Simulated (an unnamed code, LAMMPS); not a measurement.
**Convergence of a linear-scaling basis for amorphous Ge (61 atoms)**

Wanted: errors and times of a linear-scaling basis for amorphous Ge (61 atoms). A setting counts as converged where the r.m.s. difference of forces stays under 1 % of the r.m.s. force.

Program: the unnamed code. Level of theory: Kohn-Sham DFT, PBE, PAW (set soft_2), plane waves. Results are calculated unless marked as measured.

## Step 1: The structure

The cell holds 61 atoms: 61 Ge. Its edges and angles: a = 11.099 Å, b = 11.099 Å, c = 11.099 Å, α = 90.0°, β = 90.0°, γ = 90.0°. 61 atoms (61 Ge) placed at random at 5.38 g/cm³, melted at 3500 K for 10 ps at fixed volume with the Tersoff potential (Tersoff, Phys. Rev. B 39, 5566 (1989)). Quenched from 3500 K to 100 K at 5 K/ps and fixed volume, held 5 ps, then minimised at fixed cell.

Before any run, some limits are plain. The quench rate of 5 K/ps is orders of magnitude faster than experiment, which tends to freeze in extra defects. The network of bonds at the start is that of the classical potential that made the cell, and needn't be the one that DFT or experiment would give. Only the Γ point is sampled, in a cell whose shortest periodic width is 11 Å.

## Step 2: The classical run that made the cell

A classical potential makes the cell, at a small fraction of what the same run would cost in DFT.

This step: classical MD, Tersoff potential (Tersoff, Phys. Rev. B 39, 5566 (1989)) (LAMMPS 22 Jul 2025 - Update 4).

The input, in.lmp:

```
# melt-quench of Ge61
units metal
atom_style atomic
boundary p p p
region box block 0 11.0988 0 11.0988 0 11.0988
create_box 1 box
mass 1 72.6300   # Ge
create_atoms 1 random 61 281316 NULL overlap 2.03 maxtry 2000
pair_style tersoff
pair_coeff * * SiCGe.tersoff Ge
neigh_modify delay 0 every 1 check yes
thermo_style custom step time temp pe press density
thermo_modify norm yes
timestep 0.001
thermo 100
min_style cg
minimize 1e-4 1e-4 200 2000
reset_timestep 0
velocity all create 3500 281317 mom yes dist gaussian
fix lim all nve/limit 0.05
fix lan all langevin 3500 3500 0.1 281318 zero yes
thermo 500
run 1000 post no
unfix lim
unfix lan
thermo 1666
fix md all nvt temp 3500 3500 0.1
run 10000 post no
unfix md
thermo 68000
fix md all nvt temp 3500 100 0.1
run 680000 post no
unfix md
thermo 2500
fix md all nvt temp 100 100 0.1
run 5000 post no
unfix md
thermo 100
min_style cg
minimize 0 1e-3 2000 20000
write_dump all custom glass.dump id type xs ys zs modify sort id
```

On the command line:

```sh
lmp -in in.lmp -log none -nocite
```

Numbers of over 12 decimals in the logs are rounded to 6 here.

What it wrote:

```text
LAMMPS (22 Jul 2025 - Update 4)
Created orthogonal box = (0 0 0) to (11.0988 11.0988 11.0988)
Created 61 atoms
   Step          Time           Temp          PotEng         Press         Density
         0   0              0             -1.6675849      132078.94      5.381048
        47   0.047          0             -3.0273811      19432.973      5.381048
Minimization stats:
  Stopping criterion = energy tolerance
  Energy initial, next-to-last, final =
     -1.66758492132508   -3.0271303003031  -3.02738107033316
  Force two-norm initial, final = 64.786944 1.1433136
[... 33 lines left out ...]
    695000   695            96.962111     -3.5613024      13194.519      5.381048
    696000   696            97.01502      -3.5564578      13253.886      5.381048
   Step          Time           Temp          PotEng         Press         Density
    696000   696            97.01502      -3.5564578      13253.886      5.381048
    696055   696.055        97.01502      -3.5725857      11508.043      5.381048
Minimization stats:
  Stopping criterion = force tolerance
  Energy initial, next-to-last, final =
      -3.5564577744108  -3.57258573005727  -3.57258573054706
  Force two-norm initial, final = 5.1143999 0.00093692252
  Iterations, force evaluations = 55 193
```

## Step 3: Plane-wave single point

The first run uses the default basis; a harder plane-wave run follows as the reference for the support functions.

The input, input.yaml:

```yaml
crystal:
  lattice:
    - [11.0988, 0.0, 0.0]
    - [0.0, 11.0988, 0.0]
    - [0.0, 0.0, 11.0988]
  atoms:
    - { symbol: Ge, position: [0.86395, 0.69006, 0.51904] }
    - { symbol: Ge, position: [0.18642, 0.78725, 0.1209] }
    - { symbol: Ge, position: [0.4683, 0.89072, 0.34933] }
    - { symbol: Ge, position: [0.54561, 0.61026, 0.08755] }
    - { symbol: Ge, position: [0.9667, 0.04655, 0.54788] }
    - { symbol: Ge, position: [0.60681, 0.55506, 0.72397] }
    - { symbol: Ge, position: [0.07166, 0.96524, 0.20623] }
    - { symbol: Ge, position: [0.10964, 0.45069, 0.12803] }
    - { symbol: Ge, position: [0.9779, 0.82418, 0.81869] }
    - { symbol: Ge, position: [0.50158, 0.09602, 0.24707] }
    - { symbol: Ge, position: [0.52257, 0.28329, 0.36713] }
    - { symbol: Ge, position: [0.99903, 0.83388, 0.60465] }
    - { symbol: Ge, position: [0.15622, 0.25124, 0.5438] }
    - { symbol: Ge, position: [0.45414, 0.41174, 0.03293] }
    - { symbol: Ge, position: [0.77398, 0.9576, 0.03566] }
    - { symbol: Ge, position: [0.34836, 0.3613, 0.5699] }
    - { symbol: Ge, position: [0.91801, 0.49468, 0.61248] }
    - { symbol: Ge, position: [0.87773, 0.28397, 0.3291] }
    - { symbol: Ge, position: [0.5991, 0.08327, 0.04868] }
    - { symbol: Ge, position: [0.80697, 0.39626, 0.9653] }
    - { symbol: Ge, position: [0.4294, 0.95693, 0.98834] }
    - { symbol: Ge, position: [0.38241, 0.48238, 0.38166] }
    - { symbol: Ge, position: [0.25616, 0.09524, 0.0092] }
    - { symbol: Ge, position: [0.61613, 0.00965, 0.4892] }
    - { symbol: Ge, position: [0.71896, 0.41315, 0.60252] }
    - { symbol: Ge, position: [0.41196, 0.79607, 0.14018] }
    - { symbol: Ge, position: [0.52539, 0.67379, 0.40199] }
    - { symbol: Ge, position: [0.86975, 0.70328, 0.29705] }
    - { symbol: Ge, position: [0.76394, 0.79973, 0.87375] }
    - { symbol: Ge, position: [0.66497, 0.23786, 0.72324] }
    - { symbol: Ge, position: [0.44035, 0.89258, 0.78052] }
    - { symbol: Ge, position: [0.65567, 0.70679, 0.57834] }
    - { symbol: Ge, position: [0.31093, 0.39758, 0.86876] }
    - { symbol: Ge, position: [0.19546, 0.75647, 0.55483] }
    - { symbol: Ge, position: [0.30096, 0.72106, 0.74444] }
    - { symbol: Ge, position: [0.81215, 0.06786, 0.38892] }
    - { symbol: Ge, position: [0.30711, 0.37748, 0.19572] }
    - { symbol: Ge, position: [0.67986, 0.58981, 0.26732] }
    - { symbol: Ge, position: [0.12642, 0.49913, 0.91855] }
    - { symbol: Ge, position: [0.394, 0.52195, 0.7168] }
    - { symbol: Ge, position: [0.2934, 0.16202, 0.21927] }
    - { symbol: Ge, position: [0.03954, 0.11607, 0.05227] }
    - { symbol: Ge, position: [0.70198, 0.3994, 0.37883] }
    - { symbol: Ge, position: [0.93128, 0.03484, 0.88152] }
    - { symbol: Ge, position: [0.03265, 0.4018, 0.45536] }
    - { symbol: Ge, position: [0.79411, 0.06215, 0.70541] }
    - { symbol: Ge, position: [0.9472, 0.30573, 0.12304] }
    - { symbol: Ge, position: [0.35833, 0.05746, 0.66294] }
    - { symbol: Ge, position: [0.86174, 0.91508, 0.23431] }
    - { symbol: Ge, position: [0.07515, 0.63522, 0.23679] }
    - { symbol: Ge, position: [0.25024, 0.18947, 0.81028] }
    - { symbol: Ge, position: [0.64502, 0.89042, 0.69372] }
    - { symbol: Ge, position: [0.61747, 0.276, 0.94366] }
    - { symbol: Ge, position: [0.14699, 0.71826, 0.90799] }
    - { symbol: Ge, position: [0.69491, 0.59583, 0.92458] }
    - { symbol: Ge, position: [0.50707, 0.19342, 0.57593] }
    - { symbol: Ge, position: [0.29522, 0.93749, 0.48259] }
    - { symbol: Ge, position: [0.03969, 0.19299, 0.73673] }
    - { symbol: Ge, position: [0.96613, 0.39758, 0.80578] }
    - { symbol: Ge, position: [0.15545, 0.07651, 0.38932] }
    - { symbol: Ge, position: [0.17943, 0.57625, 0.41876] }
kpoints:
  mp_grid: { grid: [1, 1, 1] }
hamiltonian:
  xc: pbe
scf:
  occupations: { method: fermi_dirac, width: 0.025 }
output:
  forces: true
  stress: true
  populations: intrinsic
  dos:
    method: { smearing: { sigma: 0.15 } }
    de: 0.1
    projected: { site_lists: { Ge: [Ge] } }
  eigenvalues: true
  write_density: true
  write_potential: true
  volumetric_format: npy
```

On the command line:

```sh
dft run input.yaml --threads 8 --pin off --max-ram 15872MiB --backend cpu --events-out ev --progress --plain --runs-dir out
```

What it wrote:

```text
Engine: dft, aarch64-unknown-linux-gnu
Pseudopotentials: kind: paw
Pseudopotential: Ge, paw, valence charge 14, recommended cutoff 420 eV (normal), Ge.paw
[... 5 lines on functional and potentials left out ...]
Crystal: 61 atoms, lattice volume = 1367.187 Å³
Basis set: ecut = 420 eV, 26745 PW (Γ), exchange–correlation on 150×150×150 points (8 copies of the dense FFT grid, shifted against one another)
Bands: 513, of which v1, the nominal top of the filled ones, is band 427 counted from 1 (426 counted from 0)
Symmetry: 1 space group operations
Space group: P1 (ITA 1), of the structure as read, at distance tolerance 1.1e-4 Å
k-points: 1
[... 3 lines on functional and potentials left out ...]
Initial density: superposition of atomic densities (neutral atoms: chi_scale 0, normalization atom), corrected by the library's trained network
Initial wavefunctions: pseudopotential atomic-orbital guess
Functional: x = pbe(κ = 0.804, μ = 0.219515), c = pbe(β = 0.066725)
SCF iter   1: F=—  HF=-261978.018972 eV  |F-HF|=—  |Δ(HF+E_count)|=         —  Δρ=4.19e-3  dr2=6.41e-1  ethr=1.77e-3  ⟨swp⟩=6.0  Hψ=1675  notcnv=0  defer=58
preconditioner: auto → LDOS  [insulator: Δε(μ)=0.190 eV  Ē_g=22.293 eV  σ=0.025 eV  W_gap=0.96  n_scr=364 (ndim 8)  ℏωp=29.3 eV  f_vac=0.076  D(μ)=3.47/eV (n_scr^D=6)  ε∞_Penn≈2.7  β→1.0]
SCF iter   2: F=—  HF=-261978.024155 eV  |F-HF|=—  |Δ(HF+E_count)|=   5.18e-3  Δρ=3.29e-3  dr2=8.26e-1  ethr=7.50e-5  ⟨swp⟩=3.0  Hψ=1035  notcnv=0  defer=76
SCF iter   3: F=—  HF=-261977.870655 eV  |F-HF|=—  |Δ(HF+E_count)|=   1.53e-1  Δρ=8.90e-4  dr2=5.82e-2  ethr=7.50e-5  ⟨swp⟩=5.0  Hψ=877  notcnv=0  defer=76
SCF iter   4: F=—  HF=-261977.860635 eV  |F-HF|=—  |Δ(HF+E_count)|=   1.00e-2  Δρ=2.52e-4  dr2=2.38e-3  ethr=6.82e-6  ⟨swp⟩=2.0  Hψ=873  notcnv=0  defer=76
SCF iter   5: F=—  HF=-261977.860091 eV  |F-HF|=—  |Δ(HF+E_count)|=   5.43e-4  Δρ=7.62e-5  dr2=2.97e-4  ethr=2.78e-7  ⟨swp⟩=2.0  Hψ=866  notcnv=0  defer=76
SCF iter   6: F=—  HF=-261977.860079 eV  |F-HF|=—  |Δ(HF+E_count)|=   1.22e-5  Δρ=3.04e-5  dr2=4.19e-5  ethr=3.48e-8  ⟨swp⟩=2.0  Hψ=553  notcnv=0  defer=76
SCF iter   7: F=—  HF=-261977.859328 eV  |F-HF|=—  |Δ(HF+E_count)|=   7.51e-4  Δρ=1.18e-5  dr2=4.43e-6  ethr=4.91e-9  ⟨swp⟩=3.0  Hψ=1029  notcnv=0  defer=76
SCF iter   8: F=—  HF=-261977.859329 eV  |F-HF|=—  |Δ(HF+E_count)|=   1.41e-6  Δρ=4.62e-6  dr2=7.26e-7  ethr=5.18e-10  ⟨swp⟩=2.0  Hψ=575  notcnv=0  defer=76
SCF iter   9: F=—  HF=-261977.859329 eV  |F-HF|=—  |Δ(HF+E_count)|=   3.62e-7  Δρ=1.91e-6  dr2=1.57e-7  ethr=8.50e-11  ⟨swp⟩=2.0  Hψ=575  notcnv=0  defer=76
SCF iter  10: F=-261977.859330 eV  HF=-261977.859330 eV  |F-HF|=4.07e-10  |Δ(HF+E_count)|=   5.12e-8  Δρ=7.83e-7  dr2=1.89e-8  ethr=1.17e-11  ⟨swp⟩=13.0  Hψ=3489  notcnv=0
SCF 1 converged in 10 iterations: F = -261977.859330 eV  dr2 = 1.89e-8
  greatest PAW one-centre occupation: 0.998 electrons in one spin orbital (limit 2), on the Ge atom at site 23 (counted from 0), in its partial waves of l = 2
SCF converged after 10 iterations
Free energy (F): -261977.859330 eV
Harris-Foulkes:  -261977.859330 eV  (|F-HF|=4.07e-10)
Internal energy: -261977.836659 eV  (E = F + TS)
E sigma→0 (E₀):  -261977.847994 eV
Entropy (-TS):   -0.022671 eV (-0.372 meV/atom)
Fermi energy:    8.402972 eV
--- Per-component energies (eV) ---
  E_band       = -8997.822619
  E_kinetic    = 6811.083815
  E_local      = -152491.767416  (includes V_loc(G=0)·N_el)
  E_nonlocal   = 25500.761735
  E_hartree    = 67075.480709
  E_xc         = -4617.773486
  E_vxc        = -3950.412911  (∫ρ·V_xc dr)
  E_paw        = -123173.810807  (= ΣΔE_a)
  E_vpaw       = -19018.459368  (= ΣTr[D̂ρ^β])
  E_aug_tail   = 0.019803  (compensation charges beyond the density's cutoff)
  E_ewald      = -81081.831012
  E_smearing   = -0.022671  (= −TS)
  E_closure    = 0.000000  (closes the sum)
  Σ components = -261977.859330   (vs F -261977.859330, Δ=0.00e0)
--- Forces (eV/Å), atoms counted from 1 ---
  atom   1  Ge    -0.02345116    -0.24401559     0.06507527
  atom   2  Ge     0.38567453     0.22069340    -0.18229691
  atom   3  Ge    -0.19050180    -0.48865483    -0.30296412
  atom   4  Ge    -0.23037235    -0.08044523    -0.25445777
  atom   5  Ge    -0.27037167     0.25455442     0.51312558
  atom   6  Ge     0.10617993    -0.24776932     0.27687795
  atom   7  Ge     0.02324599    -0.10666273     0.14791125
  atom   8  Ge    -0.00353210     0.04560548     0.22515943
  atom   9  Ge    -0.29949779     0.32097647     0.42216630
  atom  10  Ge     0.32899513    -0.16507320    -0.01339882
  atom  11  Ge     0.02469638    -0.54215101     0.17607211
  atom  12  Ge     0.09738805     0.21623975    -0.03478753
  atom  13  Ge    -0.18116910    -0.42984924    -0.39512066
  atom  14  Ge     0.15766231    -0.25371955     0.22874293
[...]
atom  60  Ge     0.58792622     0.33562556    -0.56730029
  atom  61  Ge    -0.10308829    -0.26764964     0.21654884
  max |Σ_I F_I| component: 2.08e-5 eV/Å
--- Stress (GPa, compression-positive) ---
        5.853420       0.127911       0.467883
        0.127911       4.018637      -1.441395
        0.467883      -1.441395       5.626084
  P = ⅓ Tr σ = 5.1660 GPa (51.660 kbar)
--- Band table (eV) ---
  k-point 0: bands = ["-16.4871", "-16.4736", "-16.4528", "-16.4156", [... 497 levels ...], "13.6619", "13.7096", "13.7787", "13.7924", "13.8446", "13.8998", "13.9760", "13.9930", "14.0503", "14.0679", "14.1537", "14.2015"]
--- intrinsic populations: 61 sites ---
  site symbol       q [e]
     0     Ge     14.0036
     1     Ge     14.0148
     2     Ge     14.0203
[...]
60     Ge     13.9586
  spilling = -0.000000 (of n_electrons = 854.000000)
```

Elapsed: 21 s, on 8 threads of Arm Neoverse V1, shared host; peak memory 2.1 GiB.

Numbers from this run:

```yaml
free_energy: -261977.8593 eV
free_energy_per_atom: -4294.7190 eV/atom
scf_cycles: 10
pressure: 5.166 GPa
r_m_s_force_component: 0.2636 eV/Å
longest_force: 0.91 eV/Å
fermi_energy: 8.403 eV
levels_partly_filled_by_over_2_per_cent: 2
```

The r.m.s. force component of 0.26 eV/Å and the pressure of 5.2 GPa set the scale for the differences below.

## Step 4: Plane waves at 750 eV (750 eV)

A harder cutoff gives the support functions a reference with less basis error.

input.yaml, the sections that differ from step 3:

```yaml
output:
  forces: true
  eigenvalues: true
basis:
  ecutwfc: "750 eV"
# crystal, kpoints, hamiltonian, scf: as in step 3
```

What it wrote:

```text
[...]
Crystal: 61 atoms, lattice volume = 1367.187 Å³
Basis set: ecut = 750 eV, 63989 PW (Γ), exchange–correlation on 200×200×200 points (8 copies of the dense FFT grid, shifted against one another)
Bands: 513, of which v1, the nominal top of the filled ones, is band 427 counted from 1 (426 counted from 0)
Symmetry: 1 space group operations
[...]
k-points: 1
[...]
SCF iter   1: F=—  HF=-261978.092724 eV  |F-HF|=—  |Δ(HF+E_count)|=         —  Δρ=4.21e-3  dr2=6.42e-1  ethr=1.77e-3  ⟨swp⟩=6.0  Hψ=1838  notcnv=0
[...]
SCF iter   4: F=—  HF=-261977.934307 eV  |F-HF|=—  |Δ(HF+E_count)|=   1.00e-2  Δρ=2.55e-4  dr2=2.34e-3  ethr=6.89e-6  ⟨swp⟩=2.0  Hψ=874  notcnv=0  defer=58
automatic band count: iteration 4 solves 495 bands in place of 513: the levels show a gap, and the empty bands left out lie too high to hold charge; the band table lists the bands solved (type scf.n_extra_bands for more)
SCF iter   5: F=—  HF=-261977.933809 eV  |F-HF|=—  |Δ(HF+E_count)|=   4.98e-4  Δρ=7.67e-5  dr2=2.98e-4  ethr=2.74e-7  ⟨swp⟩=2.0  Hψ=866  notcnv=0  defer=58
[...]
SCF iter  10: F=-261977.932844 eV  HF=-261977.932844 eV  |F-HF|=1.19e-9  |Δ(HF+E_count)|=   5.67e-8  Δρ=7.97e-7  dr2=2.00e-8  ethr=1.17e-11  ⟨swp⟩=9.0  Hψ=1792  notcnv=0
SCF 1 converged in 10 iterations: F = -261977.932844 eV  dr2 = 2.00e-8
[...]
SCF converged after 10 iterations
Free energy (F): -261977.932844 eV
[...]
Internal energy: -261977.910168 eV  (E = F + TS)
E sigma→0 (E₀):  -261977.921506 eV
Entropy (-TS):   -0.022676 eV (-0.372 meV/atom)
Fermi energy:    8.402673 eV
[...]
Σ components = -261977.932844   (vs F -261977.932844, Δ=0.00e0)
--- Forces (eV/Å), atoms counted from 1 ---
  atom   1  Ge    -0.02348224    -0.24407752     0.06509406
  atom   2  Ge     0.38578228     0.22082110    -0.18226915
  atom   3  Ge    -0.19045876    -0.48867968    -0.30304481
  atom   4  Ge    -0.23047297    -0.08039148    -0.25438816
[...]
atom  61  Ge    -0.10302180    -0.26780452     0.21654108
  max |Σ_I F_I| component: 2.09e-5 eV/Å
--- Band table (eV) ---
[...]
```

The job ended after 27 s (8 threads; peak memory 4.2 GiB).

Forces differ from the reference by 0.056 meV/Å r.m.s., 0.021 % of their size, well within a tolerance of 1 %; the energy by -1.2 meV/atom.

## Step 5: Support functions medium

With localised support functions most steps grow linearly with size, though the diagonalisation grows faster unless the density matrix is cut; this run measures error and cost at this size. Besides, the program derives a nominal cutoff of 420 eV for this run, against the reference's 750.

This step: Kohn-Sham DFT, PBE, PAW (set soft_2), localised support functions (medium) (unnamed code).

input.yaml, the sections that differ from step 4:

```yaml
scf:
  occupations: { method: fermi_dirac, width: 0.025 }
  eigensolver: { kind: { support_functions: { accuracy: medium } } }
  max_iter: 150
# crystal, kpoints, hamiltonian, output: as in step 4
# basis: removed
```

What it wrote:

```text
Warning: scf.eigensolver.kind.support_functions: disabling space-group detection — the functions' gradient is summed over unrotated k-points, so no spatial operation reduces the k-mesh or symmetrises the density; time reversal is kept, so that k and −k are solved as one point where they differ and the mesh holds both, and exact exchange and, on two spinor components, a DFT+U term hold to it where the run has them: [...]
settings of this run that can trade accuracy for cost: scf.eigensolver.kind.support_functions [...]
[...]
Crystal: 61 atoms, lattice volume = 1367.187 Å³
Basis set: ecut = 420 eV, 26745 PW (Γ), exchange–correlation on 150×150×150 points (8 copies of the dense FFT grid, shifted against one another)
Bands: 513, of which v1, the nominal top of the filled ones, is band 427 counted from 1 (426 counted from 0)
Symmetry: 1 space group operations
k-points: 1
[...]
SCF iter   1: F=—  HF=-261965.345735 eV  |F-HF|=—  |Δ(HF+E_count)|=         —  Δρ=2.83e-2  dr2=1.09e1  ethr=1.00e-1
[...]
SCF iter  12: F=—  HF=-261977.935902 eV  |F-HF|=—  |Δ(HF+E_count)|=   4.09e-4  Δρ=8.68e-6  dr2=1.10e-6  ethr=3.28e-10  κ⁻¹=1.7e-5(r=7)
SCF iter  13: F=-261977.936232 eV  HF=-261977.936232 eV  |F-HF|=5.42e-7  |Δ(HF+E_count)|=   3.30e-4  Δρ=4.16e-6  dr2=2.35e-7  ethr=1.29e-10
SCF 1 converged in 13 iterations: F = -261977.941380 eV  dr2 = 2.35e-7
[...]
SCF converged after 13 iterations
Stability not checked: this state was not tested for a lower state beside it, because the mixer in use, unlike msr1, does not test its closes by its own steps (another_mixer; see scf.mixing.algorithm and scf.lower_state_search)
Free energy (F): -261977.941380 eV
[...]
Internal energy: -261977.918756 eV  (E = F + TS)
E sigma→0 (E₀):  -261977.930068 eV
Entropy (-TS):   -0.022624 eV (-0.371 meV/atom)
Fermi energy:    8.402733 eV
[...]
Σ components = -261977.941380   (vs F -261977.941380, Δ=0.00e0)
--- Forces (eV/Å), atoms counted from 1 ---
  atom   1  Ge    -0.02335368    -0.24402090     0.06498553
  atom   2  Ge     0.38594479     0.22084670    -0.18217354
  atom   3  Ge    -0.19053622    -0.48867785    -0.30304921
  atom   4  Ge    -0.23059120    -0.08025298    -0.25429540
[...]
atom  61  Ge    -0.10301208    -0.26775326     0.21667475
  max |Σ_I F_I| component: 9.31e-4 eV/Å
--- Band table (eV) ---
[...]
```

Run time: 83 s. Hardware: 8 threads; peak memory 3.5 GiB.

The program notes that the band table was not solved further than the SCF left it and it switched symmetry off.

Keys that differ from the reference: basis.ecutwfc removed, support_functions.accuracy = "medium" and scf.max_iter = 150.

Forces differ from the reference by 0.094 meV/Å r.m.s., 0.035 % of their size, well within a tolerance of 1 %; the energy by -0.14 meV/atom. It took 3.1 times the reference's time (shared host, so rough). The two runs also began from different starting densities, which bears on cycles and time.

(Continued in part 2 of 4.)

[Logs are printed without paths, hosts, clocks, repeated set-up lines and the standing remarks that a program may print on its own settings, such as how far it seeks lower states.]

[Hosts, paths, dates, database ids (printed as entryN), source tags and the programs' standing remarks are cut or masked in the printed files.]
